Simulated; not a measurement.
# Phonons of Cu2O (Cuprite, Pn-3m) against volume, part 2 of 3

Wanted: Grüneisen parameters and pressure coefficients of the modes of Cu2O (Cuprite, Pn-3m).

DFT PBEsol, scalar-relativistic, plane waves, PAW; PAW set soft_1.

So far. Step 3 (Tight relaxation): The forces vanish by symmetry and the pressure is 0.000 GPa, within the tolerances set. The cell now holds 12.54 Å³/atom.

The database entry behind the starting cell differs from later determinations by our own check (0.1 to 0.3 % short, probably kX units), so it need not match the best structure at ambient conditions.

## 4. Zone-centre response at rest

The modes at rest are the reference of the series, and the response to a field gives the dielectric tensor and the Born charges.

The input, input.yaml:

```yaml
crystal:
  lattice:
    - [4.2220829058, 0.0, 0.0]
    - [0.0, 4.2220829058, 0.0]
    - [0.0, 0.0, 4.2220829058]
  atoms:
    - { symbol: O, position: [0.0, 0.0, 0.0] }
    - { symbol: O, position: [0.5, 0.5, 0.5] }
    - { symbol: Cu, position: [0.25, 0.25, 0.25] }
    - { symbol: Cu, position: [0.25, 0.75, 0.75] }
    - { symbol: Cu, position: [0.75, 0.75, 0.25] }
    - { symbol: Cu, position: [0.75, 0.25, 0.75] }
kpoints:
  mp_grid: { grid: [8, 8, 8] }
hamiltonian:
  xc: pbesol
  pseudopotentials: { kind: paw, paw: { folder: soft_1 }, xc_functional: pbe }
scf:
  occupations: { method: fixed }
output:
  eigenvalues: true
phonons:
  method: dfpt
  dielectric: true
  rigid_motions: translations
  raman: true
```

Command:

```bash
$ dft run input.yaml --threads 4 --pin off --max-ram 16384MiB --backend cpu --events-out ev --progress --plain --runs-dir out
```

Numbers of over 12 decimals in the logs are rounded to 6 here.

Log:

```text
[...]
Crystal: 6 atoms, lattice volume = 75.263 Å³
Basis set: ecut = 420 eV, 1419 PW (Γ), exchange–correlation on 60×60×60 points (8 copies of the dense FFT grid, shifted against one another)
Bands: 53, of which v1, the nominal top of the filled ones, is band 44 counted from 1 (43 counted from 0)
Symmetry: 48 space group operations
k-points: 150 of 512 (irreducible under 2 space group operations, time reversal used)
[...]
SCF iter   1: F=—  HF=-27474.258078 eV  |F-HF|=—  |Δ(HF+E_count)|=         —  Δρ=8.77e-2  dr2=3.04e0  ethr=3.10e-3  ⟨swp⟩=4.0  Hψ=21528  notcnv=0  defer=748
[...]
SCF iter  13: F=-27473.974031 eV  HF=-27473.974031 eV  |F-HF|=2.91e-11  |Δ(HF+E_count)|=    0.00e0  Δρ=2.18e-7  dr2=2.32e-11  ethr=1.00e-12  ⟨swp⟩=10.8  Hψ=38766  notcnv=0
SCF 1 converged in 13 iterations: F = -27473.974031 eV  dr2 = 2.32e-11
[...]
DFPT response loops at Γ: preconditioner auto → Resta (q_TF=auto, 2.800 Å⁻¹)  ε∞=10.4 (no band partly filled); β = 1.00, the filter's whole step (`scf.mixing.beta` (0.50) is not read by the response loops at its default; to damp them type it under 1.00, their step now; it binds the ground state too); Broyden in place of MSR1
── the response to a field inside a basis, on 10×10×10 k-points: an SCF that follows is theirs, and a resumed run solves both again ──
Bands: 45, of which v1, the nominal top of the filled ones, is band 44 counted from 1 (43 counted from 0)
k-points: 35
[...]
Eigensolver: Dense (35 Hₖ)
SCF iter   1: F=—  HF=-27473.894991 eV  |F-HF|=—  |Δ(HF+E_count)|=         —  Δρ=3.78e-4  dr2=3.16e-5  ethr=1.00e-1
[...]
SCF iter   8: F=-27473.895006 eV  HF=-27473.895006 eV  |F-HF|=3.27e-11  |Δ(HF+E_count)|=  2.55e-10  Δρ=3.49e-7  dr2=6.14e-11  ethr=3.75e-12
SCF 1 converged in 8 iterations: F = -27473.895006 eV  dr2 = 6.14e-11
[...]
WARN: field response: ε∞ stands inside a basis, on 10×10×10 points; the force constants stand on the 8×8×8 k-mesh, whose period is 9.05 times the interband length at k = (0.0000, 0.0000, 0.0000), direct gap 0.558 eV, under 14: take them and everything formed from them as unconverged, and compare with a denser kpoints.mp_grid
SCF converged after 13 iterations
Free energy (F): -27473.974031 eV
[...]
Internal energy: -27473.974031 eV  (E = F + TS)
E sigma→0 (E₀):  -27473.974031 eV
Fermi energy:    11.026635 eV
[...]
--- Band table (eV; the first three rows and the last of 150) ---
  k-point 0: bands = [... 40 lower, 9.4155, 11.0266, 11.0266, 11.0266, 11.5842, 12.0807, 12.0807, 19.0510, ... 5 higher]
  k-point 1: bands = [... 40 lower, 9.3991, 10.3738, 10.9857, 10.9857, 11.7214, 12.3487, 12.7833, 18.7030, ... 5 higher]
  k-point 2: bands = [... 40 lower, 9.4157, 9.5682, 10.8686, 10.8686, 12.1136, 13.0400, 13.5813, 17.9861, ... 5 higher]
  k-point 149: bands = [... 40 lower, 9.9908, 10.4376, 10.4376, 10.4376, 13.3536, 13.3536, 13.3536, 15.9577, ... 5 higher]
--- Phonons (Γ-DFPT): 2 representative perturbations + reference, on 150 of 512 k-points (Σ response iterations 8) ---
  k mesh reduced under 2 symmetry operations, with k and −k counted as one. Each operation leaves every solved perturbation unchanged. A smaller set is not considered because the run solves the response to a homogeneous field
  ASR residual: 1.388e-4 → 0.000e0 eV/Å²; symmetrization residual: 1.531e-6 eV/Å²
  ASR residual per site (eV/Å²): 1.04e-4 1.04e-4 1.39e-4 1.39e-4 1.39e-4 1.39e-4
  Γ frequencies (cm⁻¹): 0.00 0.00 0.00 68.05 68.05 68.05 83.89 83.89 146.28 146.28 146.28 358.23 530.10 530.10 530.10 649.48 649.48 649.48
  ε∞ (high-frequency dielectric tensor):
        9.707061     0.000000    -0.000000
        0.000000     9.707061     0.000000
       -0.000000     0.000000     9.707061
  ε⁰ (static dielectric tensor: ions relaxed, cell fixed):
       10.624776     0.000000     0.000000
        0.000000    10.624776    -0.000000
        0.000000    -0.000000    10.624776
  ε⁰ − ε∞ (ionic part):
        0.917715     0.000000     0.000000
        0.000000     0.917715    -0.000000
        0.000000    -0.000000     0.917715
  softest optical mode at Γ: 68.05 cm⁻¹; the repairs (sum rule, projections) moved no ω² at Γ by more than (1.49 cm⁻¹)²
  Born effective charges Z* (e; rows j = field, columns β = displacement):
    site 0:
        -1.65983    0.00000   -0.00000
         0.00000   -1.65983   -0.00000
         0.00000    0.00000   -1.65983
    site 1:
        -1.65983    0.00000   -0.00000
         0.00000   -1.65983   -0.00000
        -0.00000    0.00000   -1.65983
    site 2:
         0.82992    0.39386    0.39386
         0.39386    0.82992    0.39386
         0.39386    0.39386    0.82992
    site 3:
         0.82992   -0.39386   -0.39386
        -0.39386    0.82992    0.39386
        -0.39386    0.39386    0.82992
    site 4:
         0.82992    0.39386   -0.39386
         0.39386    0.82992   -0.39386
        -0.39386   -0.39386    0.82992
    site 5:
         0.82992   -0.39386    0.39386
        -0.39386    0.82992   -0.39386
         0.39386   -0.39386    0.82992
  Z* charge neutrality: 8.139e-3 e pre-enforcement
  solved inside a basis spanned on kpoints, on 10×10×10 k-points transformed towards the longest dipole: ε∞ is read to err by 4.9e-2, Z* by 2.2e-2 e (field_mesh: kpoints solves on kpoints); Z* is corrected for what the basis lacks
  Raman tensors (in the event stream and the table raman_tensors.tsv): an entry may err by 2.4e-1 Å², one of the second-order susceptibility by 1.2e-17 pm/V (basis, points and sum rule); their sum over the sites missed zero by 4.441e-16 Å² ahead of its enforcement
  optical modes at Γ without the LO–TO term, one row a degenerate level:
      ω (cm⁻¹)  modes    IR ((D/Å)²/amu)  static Raman (Å⁴/amu)  depolarisation
         68.05      3             0.0000                 0.0000               —
         83.89      2             0.0000                 0.0000               —
        146.28      3             0.6836                 0.0000               —
        358.23      1             0.0000                 0.0000               —
        530.10      3             0.0000                22.3531           0.750
        649.48      3            27.5056                 0.0000               —
  optical modes at Γ + LO–TO along q̂ = [1.0000, 0.0000, 0.0000]:
      ω (cm⁻¹)  modes    IR ((D/Å)²/amu)  static Raman (Å⁴/amu)  depolarisation
         68.05      3             0.0000                 0.0000               —
         83.89      2             0.0000                 0.0000               —
        146.28      2             0.4557                 0.0000               —
        148.40      1             0.2002                 0.0000               —
        358.23      1             0.0000                 0.0000               —
        530.10      3             0.0000                22.3531           0.750
        649.48      2            18.3370                 0.0000               —
        669.81      1             9.1962                 0.0000               —
  optical modes at Γ + LO–TO along q̂ = [0.0000, 1.0000, 0.0000]:
      ω (cm⁻¹)  modes    IR ((D/Å)²/amu)  static Raman (Å⁴/amu)  depolarisation
         68.05      3             0.0000                 0.0000               —
         83.89      2             0.0000                 0.0000               —
        146.28      2             0.4557                 0.0000               —
        148.40      1             0.2002                 0.0000               —
        358.23      1             0.0000                 0.0000               —
        530.10      3             0.0000                22.3531           0.750
        649.48      2            18.3370                 0.0000               —
        669.81      1             9.1962                 0.0000               —
  optical modes at Γ + LO–TO along q̂ = [0.0000, 0.0000, 1.0000]:
      ω (cm⁻¹)  modes    IR ((D/Å)²/amu)  static Raman (Å⁴/amu)  depolarisation
         68.05      3             0.0000                 0.0000               —
         83.89      2             0.0000                 0.0000               —
        146.28      2             0.4557                 0.0000               —
        148.40      1             0.2002                 0.0000               —
        358.23      1             0.0000                 0.0000               —
        530.10      3             0.0000                22.3531           0.750
        649.48      2            18.3370                 0.0000               —
        669.81      1             9.1962                 0.0000               —
```

It took 9.2 min on 4 threads of Arm Neoverse V1, shared host; peak memory 2.6 GiB; 36 min of CPU time.

This step gave:

| Quantity | Value |
| --- | --- |
| sum-rule residual before enforcement | 1.39e-4 eV/Å² |
| miss of the charge sum rule | 0.008139 e |
| estimated error of the dielectric tensor | 0.04881 |
| estimated error of the Born charges | 0.02152 e |
| point group | m-3m |
| highest optical mode at the zone centre (no LO-TO term) | 649.5 cm⁻¹ |
| lowest optical zone-centre mode | 68.05 cm⁻¹ |
| mean high-frequency dielectric constant | 9.707 |
| largest Born charge (third of the trace) | -1.660 e |
| mean static dielectric constant | 10.62 |
| top of the zone-centre spectrum with the field | 669.8 cm⁻¹ |

Without the LO-TO term. Patterns of degenerate modes are one choice out of their space. The modes at Γ (shares of kinetic energy by element, %):

```tsv
mode	frequency (cm⁻¹)	symmetry	O %	Cu %
1	0.0	acoustic	11	89
2	0.0	acoustic	11	89
3	0.0	acoustic	11	89
4	68.0	T2u	0	100
5	68.0	T2u	0	100
6	68.0	T2u	0	100
7	83.9	Eu	0	100
8	83.9	Eu	0	100
9	146.3	T1u	12	88
10	146.3	T1u	12	88
11	146.3	T1u	12	88
12	358.2	A2u	0	100
13	530.1	T2g	100	0
14	530.1	T2g	100	0
15	530.1	T2g	100	0
16	649.5	T1u	77	23
17	649.5	T1u	77	23
18	649.5	T1u	77	23
```

Displacements in mode 5 (68.0 cm⁻¹), the largest set to 1:
```
O1   0.00  0.00  0.00
O2   0.00  0.00  0.00
Cu3  0.37  0.63 -1.00
Cu4 -0.37 -0.30 -0.07
Cu5  0.70  0.30  1.00
Cu6 -0.70 -0.63  0.07
```

Displacements in mode 13 (530.1 cm⁻¹), the largest set to 1:
```
O1   0.37  1.00 -0.35
O2  -0.37 -1.00  0.35
Cu3  0.00  0.00  0.00
Cu4  0.00  0.00  0.00
Cu5  0.00  0.00  0.00
Cu6  0.00  0.00  0.00
```

Optical modes at the zone centre, without and with the macroscopic field of the longitudinal modes; each column is sorted by frequency, so a row need not hold one and the same mode. Modes with and without the field, by row:

```tsv
rank among optical modes	no field (cm⁻¹)	q along (1, 0, 0) (cm⁻¹)
1	68	68
2	68	68
3	68	68
4	83.9	83.9
5	83.9	83.9
6	146.3	146.3
7	146.3	146.3
8	146.3	148.4
9	358.2	358.2
10	530.1	530.1
11	530.1	530.1
12	530.1	530.1
13	649.5	649.5
14	649.5	649.5
15	649.5	669.8
```

Born charge (rows field, columns displacement) (e), principal values of the symmetric part by kind of site:

```tsv
atom	atoms with these values	low	middle	high	mean
O1	2	-1.66	-1.66	-1.66	-1.66
Cu3	4	0.44	0.44	1.62	0.83
```

In full for O1:

```
-1.66  0.00  0.00
 0.00 -1.66  0.00
 0.00  0.00 -1.66
```

High-frequency dielectric tensor:

```
9.71 0.00 0.00
0.00 9.71 0.00
0.00 0.00 9.71
```

Static dielectric tensor (ions relaxed, fixed cell):

```
10.62  0.00  0.00
 0.00 10.62  0.00
 0.00  0.00 10.62
```

Transverse modes. Lines of the infrared spectrum (strongest = 100):

```tsv
position (cm⁻¹)	label	relative intensity
68	T2u	0.0
84	Eu	0.0
146	T1u	2.5
358	A2u	0.0
530	T2g	0.0
650	T1u	100
```

Activity x (w_L - w)^4 (n + 1)/w, 532 nm, 300 K; the tensors are static ones, while 532 nm light lies above the computed direct gap, where resonance would change the heights; modes without the macroscopic field alone. Raman lines, with heights relative to the strongest:

```tsv
position (cm⁻¹)	label	relative intensity
68	T2u	0.0
84	Eu	0.0
146	T1u	0.0
358	A2u	0.0
530	T2g	100
650	T1u	0.0
```

Before it was imposed, the acoustic sum rule was missed by 1.4e-4 eV/Å² and the charge sum rule by 0.0081 e. Small misses are needed for a sound result but don't prove that mesh and cutoff are converged. The lowest optical mode is real, 68.0 cm⁻¹.

The log warns of the k mesh: “the force constants stand on the 8×8×8 k-mesh, whose period is 9.05 times the interband length at k = (0.0000, 0.0000, 0.0000), direct gap 0.558 eV, under 14: take them and everything formed from them as unconverged”. So the frequencies of this run count as unconverged too.

## 5. Ground state of a member: 1.06 times the volume at rest

The cell is set to 1.06 times the volume at rest; symmetry leaves nothing else free, so this is a single point.

input.yaml, the sections that differ from step 4:

```yaml
crystal:
  lattice:
    - [4.3048898681, 0.0, 0.0]
    - [0.0, 4.3048898681, 0.0]
    - [0.0, 0.0, 4.3048898681]
  atoms:
    - { symbol: O, position: [0.0, 0.0, 0.0] }
    - { symbol: O, position: [0.5, 0.5, 0.5] }
    - { symbol: Cu, position: [0.25, 0.25, 0.25] }
    - { symbol: Cu, position: [0.25, 0.75, 0.75] }
    - { symbol: Cu, position: [0.75, 0.75, 0.25] }
    - { symbol: Cu, position: [0.75, 0.25, 0.75] }
scf:
  occupations: { method: gaussian, width: 0.02 }
output:
  forces: true
  stress: true
  eigenvalues: true
# kpoints, hamiltonian: as in step 4
# phonons: removed
```

Log:

```text
[...]
Crystal: 6 atoms, lattice volume = 79.779 Å³
Basis set: ecut = 420 eV, 1551 PW (Γ), exchange–correlation on 60×60×60 points (8 copies of the dense FFT grid, shifted against one another)
Bands: 53, of which v1, the nominal top of the filled ones, is band 44 counted from 1 (43 counted from 0)
Symmetry: 48 space group operations
[...]
k-points: 35 of 512
[...]
SCF iter   1: F=—  HF=-27474.223167 eV  |F-HF|=—  |Δ(HF+E_count)|=         —  Δρ=8.49e-2  dr2=3.21e0  ethr=3.10e-3  ⟨swp⟩=5.1  Hψ=5781  notcnv=0
[...]
SCF iter   5: F=—  HF=-27473.875416 eV  |F-HF|=—  |Δ(HF+E_count)|=   9.09e-4  Δρ=1.13e-3  dr2=1.48e-3  ethr=6.05e-6  ⟨swp⟩=2.0  Hψ=2919  notcnv=0  defer=68
automatic band count: iteration 5 solves 52 bands in place of 53: the levels show a gap, and the empty bands left out lie too high to hold charge; the band table lists the bands solved (type scf.n_extra_bands for more)
SCF iter   6: F=—  HF=-27473.875611 eV  |F-HF|=—  |Δ(HF+E_count)|=   1.94e-4  Δρ=3.98e-4  dr2=1.99e-4  ethr=1.69e-6  ⟨swp⟩=2.0  Hψ=2398  notcnv=0  defer=68
[...]
SCF iter   9: F=-27473.875461 eV  HF=-27473.875461 eV  |F-HF|=3.93e-9  |Δ(HF+E_count)|=   2.51e-8  Δρ=3.98e-6  dr2=1.30e-8  ethr=1.14e-10  ⟨swp⟩=7.9  Hψ=6276  notcnv=0
SCF 1 converged in 9 iterations: F = -27473.875461 eV  dr2 = 1.30e-8
[...]
SCF converged after 9 iterations
Free energy (F): -27473.875461 eV
[...]
Internal energy: -27473.875461 eV  (E = F + TS)
E sigma→0 (E₀):  -27473.875461 eV
Fermi energy:    10.243352 eV
[...]
--- Stress (GPa, compression-positive) ---
       -6.615119       0.000000       0.000000
        0.000000      -6.615119       0.000000
        0.000000       0.000000      -6.615119
  P = ⅓ Tr σ = -6.6151 GPa (-66.151 kbar)
--- Band table (eV; the first three rows and the last of 35) ---
  k-point 0: bands = [... 40 lower, 8.5547, 10.0298, 10.0298, 10.0298, 10.4559, 11.2854, 11.2854, 17.7044, ... 4 higher]
  k-point 1: bands = [... 40 lower, 8.5401, 9.4773, 9.9924, 9.9924, 10.5915, 11.5307, 11.8739, 17.3882, ... 4 higher]
  k-point 2: bands = [... 40 lower, 8.5570, 8.7335, 9.8854, 9.8854, 10.9792, 12.1746, 12.5636, 16.9016, ... 4 higher]
  k-point 34: bands = [... 40 lower, 9.0495, 9.4891, 9.4891, 9.4891, 12.4476, 12.4476, 12.4476, 14.7578, ... 4 higher]
```

Run time: 2.6 s. Hardware: 4 threads; peak memory 0.51 GiB; 9.7 s of CPU time.

This step gave:

| Property | Result |
| --- | --- |
| pressure | -6.615 GPa |
| gap on the k-mesh | 0.4261 eV |
| volume per atom | 13.30 Å³ |

The forces vanish by symmetry, at a pressure of -6.62 GPa.

(Continued in part 3 of 3.)

[Logs are printed without paths, hosts, clocks, repeated set-up lines and the standing remarks that a program may print on its own settings, such as how far it seeks lower states.]

[Hosts, paths, dates, database ids (printed as entryN), source tags and the programs' standing remarks are cut or masked in the printed files.]
